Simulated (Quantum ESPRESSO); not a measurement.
# LiF (Griceite): mode Grüneisen parameters from a pressure series

How do the zone-centre modes of LiF (Griceite) shift under hydrostatic pressure?

Calculated with Quantum ESPRESSO 7.5; DFT LDA, scalar-relativistic, plane waves, PseudoDojo norm-conserving pseudopotentials.

## Step 1: The relaxed structure

The structure is cubic, space group Fm-3m (No. 225). The conventional cell has a = 3.905 Å, b = 3.905 Å, c = 3.905 Å, α = 90.00°, β = 90.00°, γ = 90.00°. Nearest to Li lie 6 F at 1.95 Å. F has 6 Li at 1.95 Å nearest. Farther neighbours and most contacts between anions are not listed.

This is the cell after its relaxation at this level of theory, not the database cell from which that began.

## Step 2: Runs at several pressures

At each target pressure cell and atoms are relaxed, then the response at Γ is solved (no LO-TO term, no sum rule). Modes are followed by their symmetry labels, the optical ones numbered from below. Cutoff 92 Ry, k mesh 8×8×8. The relaxations use a cutoff a fifth higher.

From the response at 20 GPa:

Log:

```text
[banners, grids, parts of the stress and lines that vanish by symmetry left out]
Program PHONON v.7.5
     Reading xml data from directory:

[...]
Exchange-correlation= PW
                           (   1   4   0   0   0   0   0)
[...]
kinetic-energy cut-off    =      92.0000  Ry
     charge density cut-off    =     368.0000  Ry
     convergence threshold     =      1.0E-18
[...]
Exchange-correlation= PW
                           (   1   4   0   0   0   0   0)
[...]
q = (   0.0000000   0.0000000   0.0000000 )
     49 Sym.Ops. (with q -> -q+G )
     G cutoff =  455.5294  (  10081 G-vectors)     FFT grid: ( 32, 32, 32)
     number of k points=    29
[...]
Mode symmetry, O_h (m-3m)  point group:
[...]
Dielectric constant
[...]
End of electric fields calculation
          Dielectric constant in cartesian axis
          (       2.163055664       0.000000000       0.000000000 )
          (       0.000000000       2.163055664      -0.000000000 )
          (       0.000000000      -0.000000000       2.163055664 )
          Effective charges (d Force / dE) in cartesian axis without acoustic sum rule applied (asr)
           atom    1  Li    Mean Z*:        1.02365
      Ex  (        1.02365        0.00000        0.00000 )
      Ey  (        0.00000        1.02365       -0.00000 )
      Ez  (        0.00000       -0.00000        1.02365 )
           atom    2  F     Mean Z*:       -1.02343
      Ex  (       -1.02343        0.00000        0.00000 )
      Ey  (        0.00000       -1.02343        0.00000 )
      Ez  (       -0.00000        0.00000       -1.02343 )
          Effective charges Sum: Mean:        0.00022
[...]
Effective charges (d Force / dE) in cartesian axis with asr applied:
           atom    1  Li    Mean Z*:        1.02354
[...]
atom    2  F     Mean Z*:       -1.02354
[...]
Representation #   1 modes #   1   2   3
[...]
End of self-consistent calculation
     Convergence has been achieved
     Representation #   2 modes #   4   5   6
[...]
End of self-consistent calculation
     Convergence has been achieved
[...]
Dielectric constant in cartesian axis
          (       2.163055664       0.000000000       0.000000000 )
          (       0.000000000       2.163055664      -0.000000000 )
          (       0.000000000      -0.000000000       2.163055664 )
          Effective charges (d Force / dE) in cartesian axis without acoustic sum rule applied (asr)
           atom    1  Li    Mean Z*:        1.02365
      Ex  (        1.02365        0.00000        0.00000 )
      Ey  (        0.00000        1.02365       -0.00000 )
      Ez  (        0.00000       -0.00000        1.02365 )
           atom    2  F     Mean Z*:       -1.02343
      Ex  (       -1.02343        0.00000        0.00000 )
      Ey  (        0.00000       -1.02343        0.00000 )
      Ez  (       -0.00000        0.00000       -1.02343 )
          Effective charges Sum: Mean:        0.00022
[...]
Effective charges (d Force / dE) in cartesian axis with asr applied:
           atom    1  Li    Mean Z*:        1.02354
[...]
atom    2  F     Mean Z*:       -1.02354
[...]
q = (    0.000000000   0.000000000   0.000000000 )
[...]
freq (    1) =       0.073439 [THz] =       2.449647 [cm-1]
     freq (    2) =       0.073439 [THz] =       2.449647 [cm-1]
     freq (    3) =       0.073439 [THz] =       2.449647 [cm-1]
     freq (    4) =      14.768844 [THz] =     492.635615 [cm-1]
     freq (    5) =      14.768844 [THz] =     492.635615 [cm-1]
     freq (    6) =      14.768844 [THz] =     492.635615 [cm-1]
[...]
Mode symmetry, O_h (m-3m)  point group:
     freq (   1-   3) =          2.4  [cm-1]   --> T_1u G_15  G_4- I
     freq (   4-   6) =        492.6  [cm-1]   --> T_1u G_15  G_4- I

   JOB DONE.
```

The run near 4.0 GPa is held back.

| pressure (GPa) | volume (Å³/atom) | T1u (cm⁻¹) |
| --- | --- | --- |
| -4.01 | 7.834 | 297.18 |
| -0.01 | 7.443 | 342.88 |
| 3.98 | 7.137 | ? |
| 7.98 | 6.886 | 413.20 |
| 11.98 | 6.674 | 442.20 |
| 15.98 | 6.490 | 468.48 |
| 19.99 | 6.328 | 492.64 |

## Step 3: The fit

With u = ln(V/V₀), counted from the first relaxed cell, a cubic through P(u) has the slope −B at u = 0, which gives B = 87 GPa. Polynomials ln ω = ln ω₀ − γ u + c u² + d u³ through the other rows give γ, and the pressure coefficient is dω/dP = γ ω₀ / B. The held-back run has u = -0.0419.

| mode | ω₀ (cm⁻¹) | γ | c | d | dω/dP (cm⁻¹/GPa) | secant from -4 to 8 GPa | predicted at 4.0 GPa |
| --- | --- | --- | --- | --- | --- | --- | --- |
| T1u | 342.9 | 2.617 | -3.12 | -4.7 | 10.32 | 9.67 | 380.7 |

## Step 4: The run that was held back

Log:

```text
[banners, grids, parts of the stress and lines that vanish by symmetry left out]
[banner, memory and clock lines left out]
Program PHONON v.7.5

[...]
Exchange-correlation= PW
                           (   1   4   0   0   0   0   0)
[...]
kinetic-energy cut-off    =      92.0000  Ry
     charge density cut-off    =     368.0000  Ry
     convergence threshold     =      1.0E-18
[...]
Exchange-correlation= PW
                           (   1   4   0   0   0   0   0)
[...]
q = (   0.0000000   0.0000000   0.0000000 )
     49 Sym.Ops. (with q -> -q+G )
     G cutoff =  493.5953  (  11575 G-vectors)     FFT grid: ( 32, 32, 32)
     number of k points=    29
[...]
Mode symmetry, O_h (m-3m)  point group:
[...]
Dielectric constant
[...]
End of electric fields calculation
          Dielectric constant in cartesian axis
          (       2.126059461      -0.000000000       0.000000000 )
          (      -0.000000000       2.126059461      -0.000000000 )
          (       0.000000000      -0.000000000       2.126059461 )
          Effective charges (d Force / dE) in cartesian axis without acoustic sum rule applied (asr)
           atom    1  Li    Mean Z*:        1.03722
      Ex  (        1.03722        0.00000        0.00000 )
      Ey  (        0.00000        1.03722       -0.00000 )
      Ez  (        0.00000       -0.00000        1.03722 )
           atom    2  F     Mean Z*:       -1.03697
      Ex  (       -1.03697        0.00000        0.00000 )
      Ey  (        0.00000       -1.03697       -0.00000 )
      Ez  (        0.00000       -0.00000       -1.03697 )
[...]
Representation #   1 modes #   1   2   3
[...]
End of self-consistent calculation
     Convergence has been achieved
     Representation #   2 modes #   4   5   6
[...]
End of self-consistent calculation
     Convergence has been achieved
[...]
Dielectric constant in cartesian axis
          (       2.126059461      -0.000000000       0.000000000 )
          (      -0.000000000       2.126059461      -0.000000000 )
          (       0.000000000      -0.000000000       2.126059461 )
          Effective charges (d Force / dE) in cartesian axis without acoustic sum rule applied (asr)
           atom    1  Li    Mean Z*:        1.03722
      Ex  (        1.03722        0.00000        0.00000 )
      Ey  (        0.00000        1.03722       -0.00000 )
      Ez  (        0.00000       -0.00000        1.03722 )
           atom    2  F     Mean Z*:       -1.03697
      Ex  (       -1.03697        0.00000        0.00000 )
      Ey  (        0.00000       -1.03697       -0.00000 )
      Ez  (        0.00000       -0.00000       -1.03697 )
          Effective charges Sum: Mean:        0.00025
[...]
Effective charges (d Force / dE) in cartesian axis with asr applied:
           atom    1  Li    Mean Z*:        1.03710
[...]
atom    2  F     Mean Z*:       -1.03710
[...]
q = (    0.000000000   0.000000000   0.000000000 )
[...]
freq (    1) =       0.092612 [THz] =       3.089207 [cm-1]
     freq (    2) =       0.092612 [THz] =       3.089207 [cm-1]
     freq (    3) =       0.092612 [THz] =       3.089207 [cm-1]
     freq (    4) =      11.409139 [THz] =     380.567912 [cm-1]
     freq (    5) =      11.409139 [THz] =     380.567912 [cm-1]
     freq (    6) =      11.409139 [THz] =     380.567912 [cm-1]
[...]
Mode symmetry, O_h (m-3m)  point group:
     freq (   1-   3) =          3.1  [cm-1]   --> T_1u G_15  G_4- I
     freq (   4-   6) =        380.6  [cm-1]   --> T_1u G_15  G_4- I
```

It gives 380.57 (T1u) cm⁻¹; the miss is 0.08 cm⁻¹.

## Step 5: Summary of results

```json
{"pressure coefficient of T1u": "10.32 cm⁻¹/GPa", "bulk modulus": "87.0 GPa"}
```

In words: The T1u mode of LiF (Griceite) shifts by 10.3 cm⁻¹ a GPa at zero pressure. These are harmonic values at zero temperature for the structure held in this symmetry; a run at Γ can't show instabilities elsewhere in the zone, and a change of phase was not looked for.

Measured cost of this study's runs, whether or not they are used above (LDA, LiF, 2 atoms, k-mesh 8×8×8, cutoff 92 Ry), all on 4 MPI ranks of Arm Neoverse V1, shared host:

| program | run | runs | wall time |
| --- | --- | --- | --- |
| Quantum ESPRESSO's pw.x | SCF | 7 | 1.6 to 2.6 s each |
| Quantum ESPRESSO's ph.x | phonons by linear response | 7 | 14 to 31 s each |

Each time is that of one step. Some steps read the files of earlier runs, which need not all be listed here.

[Host names and launcher messages were left out of these logs when they were recorded.]

[Logs are printed without paths, hosts, clocks, repeated set-up lines and the standing remarks that a program may print on its own settings, such as how far it seeks lower states.]

[Hosts, paths, dates, database ids (printed as entryN), source tags and the programs' standing remarks are cut or masked in the printed files.]
